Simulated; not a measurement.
# A Hubbard U under G0W0: GaSb (F-43m)

Wanted: the sensitivity of G0W0 for GaSb (F-43m) to the U on Ga d.

Calculated with an electronic-structure code; G0W0 on a series of starts, plane waves, PAW.

Most raw output is cut from this account.

The database entry behind the starting cell differs from later determinations by our own check (about 0.4 % long), so it need not match the best structure at ambient conditions.

### Step 1. The structure

The structure is cubic, space group F-43m (No. 216). The conventional cell has a = 6.118 Å, b = 6.118 Å, c = 6.118 Å, α = 90.00°, β = 90.00°, γ = 90.00°. Ga has 4 Sb at 2.65 Å nearest. Nearest to Sb lie 4 Ga at 2.65 Å. Farther neighbours are not listed.

As a file:

```cif
data_structure
_symmetry_space_group_name_H-M 'F-43m'
_symmetry_Int_Tables_number 216
_cell_length_a 6.1180
_cell_length_b 6.1180
_cell_length_c 6.1180
_cell_angle_alpha 90.000
_cell_angle_beta 90.000
_cell_angle_gamma 90.000
_cell_volume 229.00
loop_
_atom_site_label
_atom_site_type_symbol
_atom_site_symmetry_multiplicity
_atom_site_Wyckoff_symbol
_atom_site_fract_x
_atom_site_fract_y
_atom_site_fract_z
_atom_site_occupancy
Ga1 Ga 4 a 0.00000 0.00000 0.00000 1
Sb1 Sb 4 d 0.25000 0.25000 0.75000 1
```

The cell and positions come from the Crystallography Open Database and are kept as given unless a step says otherwise. Spin-orbit coupling is left out unless a step names it.

### Step 2. Start r2SCAN

G0W0 replaces the xc potential by the self-energy, built once from these orbitals. Only a window of levels is corrected, while the sums run over the empty bands that the input names. This step takes PAW set soft_1 files.

This step: G0W0 on r2SCAN, plane waves, PAW; PAW set soft_1.

input.yaml reads:

```yaml
crystal:
  lattice:
    - [0.0, 3.059, 3.059]
    - [3.059, 0.0, 3.059]
    - [3.059, 3.059, 0.0]
  atoms:
    - { symbol: Ga, position: [0.0, 0.0, 0.0] }
    - { symbol: Sb, position: [0.25, 0.25, 0.25] }
kpoints:
  mp_grid: { grid: [6, 6, 6] }
hamiltonian:
  xc: r2scan
  pseudopotentials: { kind: paw, paw: { folder: soft_1 } }
scf:
  occupations: { method: fixed }
gw:
  n_empty_bands: 238
  ecut_chi: 150.0
  qp_bands: [v2, c2]
  qp_kpoints: band_edges
  screening: { model: contour_deformation }
```

The run is started by

```console
$ dft run input.yaml --threads 3 --pin off --max-ram 92160MiB --backend cuda --events-out ev --progress --plain --runs-dir out --devices 1 --max-vram 13GiB
```

Elapsed: 29 s, on 1 × NVIDIA H100 80GB HBM3 (shared by 6 runs) with 3 threads of AMD EPYC 7R13 (Zen 3), shared host; peak memory 1.4 GiB.

Numbers from this step:

| Item | Value |
| --- | --- |
| bands summed | 252 |
| RPA ε∞ on this mesh (eigenvalues) | 57.34, 57.34, 57.34 |
| plane waves in the screening matrix | 259 |
| q-points in the mesh | 216 |
| G0W0 gap on the mesh | 0.8556 eV |
| k of the valence top | 0, 0, 0 |
| k of the conduction bottom | 0, 0, 0 |
| starting gap on the mesh | 0.4709 eV |
| Z at the valence top | 0.7591 |
| Z at the conduction bottom | 0.7644 |
| least direct G0W0 gap on the computed points | 0.8556 eV |

The gap on the mesh goes from 0.47 eV to 0.86 eV, a correction of +0.38 eV. Between the two edge states, bare exchange in place of the xc potential would open the gap by 4.79 eV, and correlation takes back 4.41 eV.

### Step 3. Start r2SCAN+U(Ga-d,2)

A Hubbard term shifts the chosen shell in the start, and with it the screening and the orbitals.

This step: G0W0 on r2SCAN+U, plane waves, PAW; PAW set soft_1.

input.yaml: that of step 2 with these lines changed.

```diff
@@ -12,2 +12,5 @@
   xc: r2scan
+  hubbard:
+    projectors: ortho-atomic
+    sites: [{ species: Ga, l: d, u_eff: 2.0 }]
   pseudopotentials: { kind: paw, paw: { folder: soft_1 } }
```

Wall time 37 s (1 × NVIDIA H100 80GB HBM3 (shared by 6 runs) with 3 threads); peak memory 1.4 GiB; 50 s of CPU time.

This step gave:

```
bands summed                                 : 252
RPA ε∞ on this mesh (eigenvalues)            : 55.83, 55.83, 55.83
plane waves in the screening matrix          : 259
q-points in the mesh                         : 216
G0W0 gap on the mesh                         : 0.8607 eV
k of the valence top                         : 0, 0, 0
k of the conduction bottom                   : 0, 0, 0
starting gap on the mesh                     : 0.4770 eV
Z at the valence top                         : 0.7593
Z at the conduction bottom                   : 0.7647
least direct G0W0 gap on the computed points : 0.8607 eV
```

Against the run with 6×6×6 mesh, 238 empty bands, screening to 150 eV, PAW set soft_1 files on r2SCAN, the gap moves by +0.005 eV.

### Step 4. Start r2SCAN+U(Ga-d,8)

input.yaml: that of step 3 with these lines changed.

```diff
@@ -14,3 +14,3 @@
     projectors: ortho-atomic
-    sites: [{ species: Ga, l: d, u_eff: 2.0 }]
+    sites: [{ species: Ga, l: d, u_eff: 8.0 }]
   pseudopotentials: { kind: paw, paw: { folder: soft_1 } }
```

Wall time 35 s (1 × NVIDIA H100 80GB HBM3 (shared by 6 runs) with 3 threads); peak memory 1.4 GiB; 44 s of CPU time.

This step gave:

- bands summed: 252
- RPA ε∞ on this mesh (eigenvalues): 52.45, 52.45, 52.45
- plane waves in the screening matrix: 259
- G0W0 gap on the mesh: 0.8758 eV
- k of the valence top: 0, 0, 0
- k of the conduction bottom: 0, 0, 0
- starting gap on the mesh: 0.4918 eV
- least direct G0W0 gap on the computed points: 0.8758 eV

Against the run with 6×6×6 mesh, 238 empty bands, screening to 150 eV, PAW set soft_1 files on r2SCAN+U(Ga-d,2), the gap moves by +0.015 eV.

### Step 5. Start r2SCAN+U(Ga-d,10)

input.yaml: that of step 4 with these lines changed.

```diff
@@ -14,3 +14,3 @@
     projectors: ortho-atomic
-    sites: [{ species: Ga, l: d, u_eff: 8.0 }]
+    sites: [{ species: Ga, l: d, u_eff: 10.0 }]
   pseudopotentials: { kind: paw, paw: { folder: soft_1 } }
```

It took 30 s on 1 × NVIDIA H100 80GB HBM3 (shared by 6 runs) with 3 threads; peak memory 1.4 GiB; 37 s of CPU time.

Numbers from this step:

* bands summed: 252
* RPA ε∞ on this mesh (eigenvalues): 51.58, 51.58, 51.58
* plane waves in the screening matrix: 259
* G0W0 gap on the mesh: 0.8806 eV
* k of the valence top: 0, 0, 0
* k of the conduction bottom: 0, 0, 0
* starting gap on the mesh: 0.4959 eV
* least direct G0W0 gap on the computed points: 0.8806 eV

Against the run with 6×6×6 mesh, 238 empty bands, screening to 150 eV, PAW set soft_1 files on r2SCAN+U(Ga-d,8), the gap moves by +0.005 eV.

### Step 6. The series

All with 6×6×6 mesh, 238 empty bands, screening to 150 eV, PAW set soft_1 files. Times are wall times on 1 × NVIDIA H100 80GB HBM3 (shared by 6 runs) with 3 threads of AMD EPYC 7R13 (Zen 3), shared host, good to a factor of about two.

| U on Ga d (eV) | starting gap (eV) | G0W0 gap (eV) | shift (eV) | mean RPA ε∞ | time |
| --- | --- | --- | --- | --- | --- |
| 0 | 0.47 | 0.86 | +0.38 | 57.34 | 29 s |
| 2 | 0.48 | 0.86 | +0.38 | 55.83 | 37 s |
| 8 | 0.49 | 0.88 | +0.38 | 52.45 | 35 s |
| 10 | 0.50 | 0.88 | +0.38 | 51.58 | 30 s |

### Step 7. Outcome

```
r2SCAN            : start 0.47 eV, G0W0 0.86 eV
r2SCAN+U(Ga-d,2)  : start 0.48 eV, G0W0 0.86 eV
r2SCAN+U(Ga-d,8)  : start 0.49 eV, G0W0 0.88 eV
r2SCAN+U(Ga-d,10) : start 0.50 eV, G0W0 0.88 eV
known limits      : not at the basis limit; mesh may overstate the screening; no spin-orbit coupling; coarse k mesh
```

What this shows: From 0 to 10 eV the starting gap changes by +0.02 eV and the G0W0 gap by +0.02 eV, while the mean ε∞ goes from 57.34 to 51.58. The correction stays positive over the whole series, so no start here reproduces itself. Bands and cutoff are finite, so the gap is not at the basis limit. The miss can reach some tenths of an eV and take either sign; the mesh is an error of its own. The 6×6×6 mesh is coarse for this cell (its supercell is 26 Å along the shortest edge). The RPA ε∞ on it, from the r2SCAN start, is 57.34; such meshes misread the long-range screening, most where the gap is narrow. The RPA ε∞ on this mesh reaches over 25; with a narrow direct gap a coarse mesh can overstate it, and the correction is then too small. The many-body steps are scalar-relativistic: spin-orbit coupling is not in them.

[Paths, hosts, dates, memory and timing lines, banners, echoed tables and standing remarks are left out of the program output.]

[Logs are printed without paths, hosts, clocks, repeated set-up lines and the standing remarks that a program may print on its own settings, such as how far it seeks lower states.]

[Runs of the session that timed out or met a known fault of the program may be left out.]

[Cells called generated may have been cut or substituted from an entry of the Crystallography Open Database or the Materials Project.]

[Hosts, paths, dates, database ids (printed as entryN), source tags and the programs' standing remarks are cut or masked in the printed files.]
